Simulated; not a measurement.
# The substitutional impurity C_S in ZnS (F-43m) at charge 0, part 2 of 2

How does the lattice of ZnS (F-43m) respond to C_S at charge 0, and which states lie at the filling edge? The model is a cell of 54 host atoms with 1 S taken out and 1 C put in.

Plane-wave PAW DFT, r2SCAN; relaxation and single points of a defect supercell.

So far: Starting point; Geometry, r2SCAN.

### 3. Single point

Level of this step: plane-wave PAW DFT, r2SCAN; single point of a neutral defect supercell on the structure relaxed with r2SCAN; PAW set soft_1.

Defect states can disperse in a cell of this size, so the energy is taken again at a 2×2×2 shifted mesh, on the relaxed structure. This run also reports how far each state near the gap is spread, and the spin density at the nuclei.

The sampling is now a 2×2×2 shifted mesh.

q0_M2.point/input.yaml reads:

```yaml
crystal:
  checkpoint: "../q0_M2.relax.run"
  host: checkpoint
basis:
  ecutwfc: 500
  xc_grid: 2
hamiltonian:
  xc: r2scan
  pseudopotentials: { kind: paw, paw: { folder: soft_1 } }
kpoints:
  mp_grid: { grid: [2, 2, 2], shift: [0.5, 0.5, 0.5] }
magnetization:
  spin_polarized: true
  initial_magnetization: 2
  spin_locking: { lock_magnetization: hard }
scf:
  occupations: { method: fermi_dirac, width: 0.01 }
  max_iter: 60
output:
  forces: true
  eigenvalues: true
  charged_corrections:
    epsilon: 6.09
    static_epsilon: 9.21
    defect_position: [0.25, 0.583333, 0.583333]
  eigenstates: { localisation: true }
  populations: true
  efg: {}
  band_densities: [{ bands: [v1, v1] }, { bands: [c1, c1] }]
  write_density: true
  write_potential: true
  volumetric_format: npy
  elf: true
checkpoint:
  read: "../q0_M2.relax.run"
  write: "../q0_M2.point.run"
  compress: false
  write_wavefunctions: false
  write_every: 100000
```

The run is started by

```console
dft run input.yaml --threads 4 --pin off --max-ram 15073MiB --backend cpu --events-out ev --progress --plain --runs-dir out
```

Numbers of over 12 decimals in the logs are rounded to 6 here.

Output:

```text
[...]
crystal.checkpoint: the structure is that of <dir>, a `relax` run, at its step 6: its result, under r2scan at a charge of 0 e; 54 atoms read, 0 with a starting moment; crystal.structure_sha256 for this input is
[...]
Crystal: 54 atoms, lattice volume = 1057.178 Å³
Basis set: ecut = 500 eV, 26813 PW (Γ), exchange–correlation on 180×180×180 points (8 copies of the dense FFT grid, shifted against one another)
Bands: 297, of which v1, the nominal top of the filled ones, is band 242 counted from 1 (241 counted from 0)
Symmetry: 1 space group operations
[...]
k-points: 4 of 8 (time reversal used)
[...]
Stability of the state it starts from, as read at its close in the collinear treatment: not read, because the mixer in use, unlike msr1, does not test its closes by its own steps (another_mixer); its run was given moments
Starting moments: Σ|m| = 2 μB on 54 of 54 sites; this step starts from the density that it was given
[...]
SCF iter  11: F=-113642.520700 eV  HF=-113642.520701 eV  |F-HF|=6.08e-9  |Δ(HF+E_count)|=   1.87e-8  Δρ=1.41e-6 (↑1.34e-6 ↓1.41e-6)  dr2=6.48e-8  dr2_τ=7.72e-10  dr2_m=1.54e-9  M=2.000 μB ∫|m|=2.171 μB  ethr=2.07e-11  ⟨swp⟩=17.6  Hψ=21431  notcnv=0
SCF 1 converged in 11 iterations: F = -113642.520700 eV  dr2 = 6.48e-8
[...]
this state was not tested for a lower state beside it, because the mixer in use, unlike msr1, does not test its closes by its own steps (another_mixer; see scf.mixing.algorithm and scf.lower_state_search)
SCF converged after 11 iterations
Magnetization: 2.0000 μB (243.0000 up, 241.0000 down)
Absolute magnetization: 2.1787 μB (∫|ρ↑−ρ↓|, with the PAW one-centre terms)
[...]
Per-site moments (μB) at R_I (Å): [(6.542039498229464e-5, 0.959088), (0.00538342, 0.960335), (0.000357666, 0.961313), [... 51 left out ...]
Free energy (F): -113642.520700 eV
[...]
Internal energy: -113642.520700 eV  (E = F + TS)
E sigma→0 (E₀):  -113642.520700 eV
Fermi energy:    5.640835 (↑ 7.021784, ↓ 5.628755) eV
[...]
--- Forces (eV/Å), atoms counted from 1 ---
  atom   1  Zn     0.02665843     0.02430622     0.02295508
  atom   2  S     -0.02006963    -0.02083379    -0.01987248
  [... 3 atoms left out ...]
  atom   6  S     -0.01516854    -0.05215757     0.01629109
  [... 3 atoms left out ...]
  atom  10  C      0.02051119     0.03808027     0.01377865
  [... 6 atoms left out ...]
  atom  17  Zn     0.10975075    -0.03756923    -0.04599949
  [... 4 atoms left out ...]
  atom  22  S      0.01632529    -0.05313530    -0.01405646
  [... 3 atoms left out ...]
  atom  26  S      0.01279800    -0.01285397    -0.05291892
  [... 2 atoms left out ...]
  atom  29  Zn    -0.03907905     0.09571239    -0.04358260
  [... 3 atoms left out ...]
  atom  33  Zn    -0.04540139    -0.04006109     0.11457435
  [... 1 atom left out ...]
  atom  35  Zn     0.04291720     0.02919405     0.04951803
  [... 12 atoms left out ...]
  atom  48  S     -0.05383797    -0.01539404     0.01504270
  [... 3 atoms left out ...]
  atom  52  S     -0.05356701     0.01606639    -0.01657767
  [... 2 atoms left out ...]
  max |Σ_I F_I| component: 1.93e-3 eV/Å
--- PAW observables at the nuclei: V_zz in 10²¹ V/m², potentials from the cell's mean, atoms counted from 1 ---
  [... 10 lines on atoms farther from the defect left out ...]
  atom   6  S  V_zz =    +2.873135   η = 0.3326   by run symmetry: allowed
            electrostatic potential = -1632.484857 V   contact ρ = 19866.373631 e/Å³   contact ρ_s (e/Å³): all electrons +0.230417, valence +0.215265
  [... 6 lines on atoms farther from the defect left out ...]
  atom  10  C  V_zz =    -4.738405   η = 0.0028   by run symmetry: allowed
[...]
atom  17  Zn V_zz =    +1.625742   η = 0.9382   by run symmetry: allowed
[...]
atom  22  S  V_zz =    +2.879083   η = 0.3297   by run symmetry: allowed
[...]
atom  26  S  V_zz =    +2.886386   η = 0.3257   by run symmetry: allowed
[...]
atom  29  Zn V_zz =    +1.809775   η = 0.8047   by run symmetry: allowed
[...]
atom  33  Zn V_zz =    -1.544932   η = 0.9718   by run symmetry: allowed
[...]
atom  35  Zn V_zz =    -8.740846   η = 0.0167   by run symmetry: allowed
[...]
atom  48  S  V_zz =    +2.878833   η = 0.3282   by run symmetry: allowed
[...]
atom  52  S  V_zz =    +2.888374   η = 0.3254   by run symmetry: allowed
[...]
--- Band table (eV; the first three rows and the last of 8) ---
[...]
[... further k-points left out ...]
--- Löwdin populations: 54 sites ---
  site symbol       q [e]    m [muB]
     0     Zn     10.6757     0.0000
     1      S      7.1297     0.0076
  [... 3 atoms left out ...]
     5      S      7.1118     0.0615
  [... 3 atoms left out ...]
     9      C      5.4128     1.3806
  [... 6 atoms left out ...]
    16     Zn     10.6711     0.0125
  [... 4 atoms left out ...]
    21      S      7.1117     0.0616
  [... 3 atoms left out ...]
    25      S      7.1120     0.0610
  [... 2 atoms left out ...]
    28     Zn     10.6713     0.0121
  [... 3 atoms left out ...]
    32     Zn     10.6710     0.0128
  [... 1 atom left out ...]
    34     Zn     10.6622    -0.0028
  [... 12 atoms left out ...]
    47      S      7.1119     0.0612
  [... 3 atoms left out ...]
    51      S      7.1118     0.0613
  [... 2 atoms left out ...]
  spilling = 0.010449 (of n_electrons = 484.000000)
--- Band densities, each state counted as filled ---
  window                                       electrons  max residual (eV)  cut levels
  bands: [v1, v1]                    1.000000 + 1.000000             2.9e-4           1
  bands: [c1, c1]                    1.000000 + 1.000000             2.7e-4           1
```

It took 8.1 min on 4 threads of Arm Neoverse V1, shared host; peak memory 8.1 GiB; 30 min of CPU time.

Reading the cycles: dr2 is the Hartree energy of the density residual (eV), the measure of convergence; HF is the Harris–Foulkes estimate of the energy, which meets the free energy F at convergence.

Under r2SCAN at a 2×2×2 shifted mesh the largest force component on this structure is 0.11 eV/Å, so it isn't at rest in these settings.

From eigenstates.tsv, first k-point; energies on the run's zero. The participation number counts the atoms that a state is spread over, of 54; bands count from 0.

```tsv
spin	band	energy (eV)	occupation	participation	largest share on	share
down	235	4.860	1.00	34.9	S38	0.05
down	236	4.968	1.00	35.5	S16	0.05
down	237	4.969	1.00	35.5	S12	0.05
down	238	5.274	1.00	7.8	C10	0.31
down	239	5.314	1.00	34.4	S54	0.05
down	240	5.314	1.00	34.5	S32	0.05
down	241	6.279	0.00	5.2	C10	0.40
down	242	6.282	0.00	5.2	C10	0.40
down	243	8.653	0.00	53.1	Zn19	0.02
down	244	9.393	0.00	51.7	Zn19	0.03
down	245	9.543	0.00	50.9	Zn9	0.04
up	237	4.857	1.00	32.9	C10	0.08
up	238	5.029	1.00	38.3	C10	0.07
up	239	5.030	1.00	38.3	C10	0.07
up	240	5.078	1.00	11.9	C10	0.24
up	241	5.436	1.00	40.2	C10	0.05
up	242	5.436	1.00	40.2	C10	0.05
up	243	8.601	0.00	52.5	C10	0.03
up	244	9.368	0.00	50.9	Zn49	0.03
up	245	9.515	0.00	48.7	Zn9	0.04
up	246	9.702	0.00	47.9	Zn29	0.04
up	247	9.704	0.00	48.1	Zn33	0.04
```

Under r2SCAN at the first k-point of a 2×2×2 shifted mesh, the highest filled state is spin up, spread over 40 of 54 atoms, and the lowest empty one, 0.84 eV above it, is spin down, spread over 5 of 54 atoms.

Löwdin populations of the atoms near the centre, and their excess over far atoms of the same element, which can also hold differences between inequivalent host sites (the log counts sites from 0):

```tsv
atom	distance from the centre (Å)	electrons	excess
C10	0.12	5.413	-
Zn29	2.08	10.671	-0.005
Zn17	2.08	10.671	-0.006
Zn33	2.09	10.671	-0.006
Zn35	2.10	10.662	-0.015
S6	3.75	7.112	-0.021
S22	3.75	7.112	-0.021
S48	3.75	7.112	-0.021
```

The largest moments in the atoms' spheres: C10 0.72, Zn33 0.05, Zn17 0.05, Zn29 0.05, S22 0.04, S6 0.04 μB.

Contact couplings A = (2/3) μ0 ge μB gN μN ρs / (2S h), for each element's most abundant magnetic isotope:

```tsv
atom	isotope	distance from the centre (Å)	contact spin density (e/Å³)	A (MHz)
C10	13C	0.12	0.867	72.3
Zn35	67Zn	2.10	-1.66	-34.5
Zn33	67Zn	2.09	1.30	27.0
Zn17	67Zn	2.08	1.28	26.5
Zn29	67Zn	2.08	1.23	25.5
S22	33S	3.75	0.231	5.9
S6	33S	3.75	0.230	5.9
S52	33S	3.75	0.229	5.8
S48	33S	3.75	0.227	5.8
S14	33S	3.76	0.226	5.8
```

Spin density in the ac plane at fractional y = 0.583, through the centre, with atoms of S and C within 0.45 Å of it.

Values in e/Å³, 13 rows by 16 columns, each cell a mean:
```
0.00 0.00 0.00 0.01 0.01 0.00 0.00 0.00 0.00 0.00 0.00 0.00 0.00 0.01 0.01 0.00
0.01 0.00 0.00 0.00 0.01 0.00 0.00 0.00 0.00 0.00 0.00 0.00 0.00 0.00 0.01 0.02
0.00 0.00 0.00 0.00 0.00 0.00 0.00 0.00 0.00 0.00 0.00 0.00 0.00 0.00 0.00 0.01
0.00 0.01 0.03 0.03 0.00 0.00 0.00 0.00 0.00 0.00 0.00 0.00 0.00 0.00 0.00 0.00
0.00 0.01 0.09 0.31 0.11 0.00 0.00 0.00 0.01 0.00 0.00 0.00 0.00 0.00 0.00 0.00
0.00 0.00 0.02 0.11 0.36 0.13 0.01 0.00 0.01 0.00 0.01 0.00 0.00 0.00 0.00 0.00
0.00 0.00 0.00 0.01 0.09 0.12 0.02 0.00 0.00 0.00 0.00 0.00 0.00 0.00 0.00 0.00
0.00 0.00 0.00 0.00 0.01 0.02 0.01 0.00 0.00 0.00 0.00 0.00 0.00 0.00 0.00 0.00
0.00 0.00 0.00 0.00 0.00 0.00 0.00 0.00 0.02 0.00 0.00 0.00 0.00 0.00 0.00 0.00
0.00 0.00 0.00 0.00 0.00 0.00 0.00 0.00 0.02 0.01 0.01 0.00 0.00 0.00 0.00 0.00
0.00 0.00 0.00 0.00 0.01 0.00 0.00 0.00 0.00 0.01 0.02 0.01 0.00 0.00 0.00 0.00
0.00 0.00 0.00 0.00 0.00 0.00 0.00 0.00 0.00 0.00 0.00 0.00 0.00 0.00 0.00 0.00
0.00 0.00 0.00 0.00 0.00 0.00 0.00 0.00 0.00 0.00 0.00 0.00 0.00 0.01 0.00 0.00
```
Columns run along a (11.4 Å), rows up along c (11.4 Å). Atoms in or near the plane, at fractional coordinates: S at (0.25, 0.25), C at (0.25, 0.59), S at (0.25, 0.91), S at (0.58, 0.25), S at (0.58, 0.58), S at (0.58, 0.92), S at (0.92, 0.25), S at (0.92, 0.58), S at (0.92, 0.91).

Electrostatic potential energy in the ac plane at fractional y = 0.583, through the centre, with atoms of S and C within 0.45 Å of it. With pseudopotentials it is smooth inside the atoms' cores, unlike the true potential.

Values in eV, 13 rows by 16 columns, each cell a mean:
```
  3   4   1 -29 -22   1   3   5 -22 -27  -5   3   5  -7 -29 -13
  1   9   8 -12 -30 -10   9  10  -2 -26 -21   7  10   5 -21 -31
  5   9  10   9   4   4   9  11  10   6   3   8  10  10   8   2
-12  -1   9   9   3 -11   2   9   8   7  -3  -5   7   9   8   4
 -8 -14   4 -13  -8  -7  -6   5 -18 -18   0  -3   4  -6 -21  -4
  2   7   8 -11 -32  -1   8   8 -13 -30 -19   7   9  -1 -28 -30
  5  10  10   9   3   4   9  10   9  -1  -3   8  10  10   3  -7
 -2   7  10   9   0 -17   0   9  10   8  -1   1   9  10   9   3
-10  -1   3 -10  -2  -8  -6   5  -9  -5  -1 -10   4  -1  -7   2
  5   7   3 -29 -29  -2   8   7 -23 -30 -11   7   7  -9 -32 -23
  3  10  10  -1 -18  -4   9  10   5 -14 -10   8  10   8 -10 -20
  4   9  10  10   6   3   8  10  10   8   3   6  10  10   9   5
-13   0   7   4   5  -9  -5   7   4   5  -3 -11   5   6   5   3
```
Columns run along a (11.4 Å; values clipped at the 3rd and 97th percentile), rows up along c (11.4 Å). Atoms in or near the plane, at fractional coordinates: S at (0.25, 0.25), C at (0.25, 0.59), S at (0.25, 0.91), S at (0.58, 0.25), S at (0.58, 0.58), S at (0.58, 0.92), S at (0.92, 0.25), S at (0.92, 0.58), S at (0.92, 0.91).

Valence density in the ac plane at fractional y = 0.583, through the centre, with atoms of S and C within 0.45 Å of it. It is the smooth field of the valence electrons, not physical close to the nuclei.

Ten even steps from '0' (0.0 e/Å³) to '9' (1.5 e/Å³), each cell a mean:
```
22212466642121136666422111366653
21001464365210125634631001265356
41000145456310002554652000135446
41000013565310000146642000012566
21000000233100000012321000000123
21000000012100000000121000000001
34210000123310000001133110000001
37631122224642123332123311233221
23432357753332136666422112366653
31111269995211125624631001265256
41000126985200002554641000135446
31000002343100000246641000002566
21000000122100000012221000000123
21000000124310000001121000000011
33100011125741111101133210000012
34212333323442123432224321233222
22212566652111136666422212466653
21001463265200025524631001365256
31000145466200002555641000135456
31000013565210000145531000012566
21000000122100000012221000000123
21000000011110000000111000000011
33100000012321000001133200000012
34211233212332123332123311222212
```
Columns run along a (11.4 Å), rows up along c (11.4 Å). Atoms in or near the plane, at fractional coordinates: S at (0.25, 0.25), C at (0.25, 0.59), S at (0.25, 0.91), S at (0.58, 0.25), S at (0.58, 0.58), S at (0.58, 0.92), S at (0.92, 0.25), S at (0.92, 0.58), S at (0.92, 0.91).

From the caveats of place-levels on the r2SCAN run of this state at a 2×2×2 shifted mesh, each cut to its opening words:

- charge 0 (2 μB): its alignment with the host at atomic sites is doubtful: the mean over the far sites moves by -0.0664 eV from their farther parts to their nearer, more than [...]
- charge 0 (2 μB): its displacements don't fall off away from the defect: farther atoms stand 0.01 Å off the host's places
- charge 0 (2 μB): flagged: stability check not made

### 4. Summary of results

```
charge                                                                 : 0
total moment                                                           : 2.00 μB, locked in the input
energy gained in the first finished relaxation of this state as set up : 1.24 eV, from the randomly displaced start
largest displacement from the ideal sites                              : 0.26 Å
neighbours of C10                                                      : Zn 1.98, Zn 2.13, Zn 2.13, Zn 2.13, S 3.71, S 3.71, S 3.71, S 3.75, S 3.75, S 3.75, S 3.75, S 3.75, S 3.75 Å
move of C10 off its site                                               : 0.12 Å
highest filled state at the first k-point                              : spin up, spread over 40 of 54 atoms
lowest empty state at the first k-point                                : 0.84 eV above it, spin down, spread over 5 of 54 atoms
largest moment in an atom's sphere                                     : 0.72 μB on C10
largest contact hyperfine coupling                                     : 72 MHz (13C, C10)
```

What this shows: At charge 0 the cell relaxes by 1.24 eV from its start (a figure that depends in part on that start) in its first finished relaxation; after the last one (r2SCAN) atoms stand up to 0.26 Å from the ideal sites; at the first k-point the highest filled state is spread over 40 of 54 atoms and the lowest empty one lies 0.84 eV above it. place-levels (r2SCAN) holds charge 0 at 2 μB (lowest) and 0 μB (0.24 eV over the lowest), and puts (+1/0) at -0.08 eV and (0/−1) at 0.45 eV above the valence top, with a gap of 2.70 eV. The energy fell by 1.244 eV from the randomly displaced start; against the sites as typed, Zn29 ends farthest off, by 0.26 Å, once the mean shift is taken out. What this leaves open: r2SCAN makes the gap too small and tends to spread out bound carriers; force components of up to 0.11 eV/Å remain in a run at the final settings.

[Logs are printed without paths, hosts, clocks, repeated set-up lines and the standing remarks that a program may print on its own settings, such as how far it seeks lower states.]

[Hosts, paths, dates, database ids (printed as entryN), source tags and the programs' standing remarks are cut or masked in the printed files.]

[A defect's name tells the site on which it was built; relaxed atoms can leave that site.]

[For some hosts the program warned that the k-mesh of the response run may be too coarse for force constants and the static dielectric constant; such warnings are not shown here.]
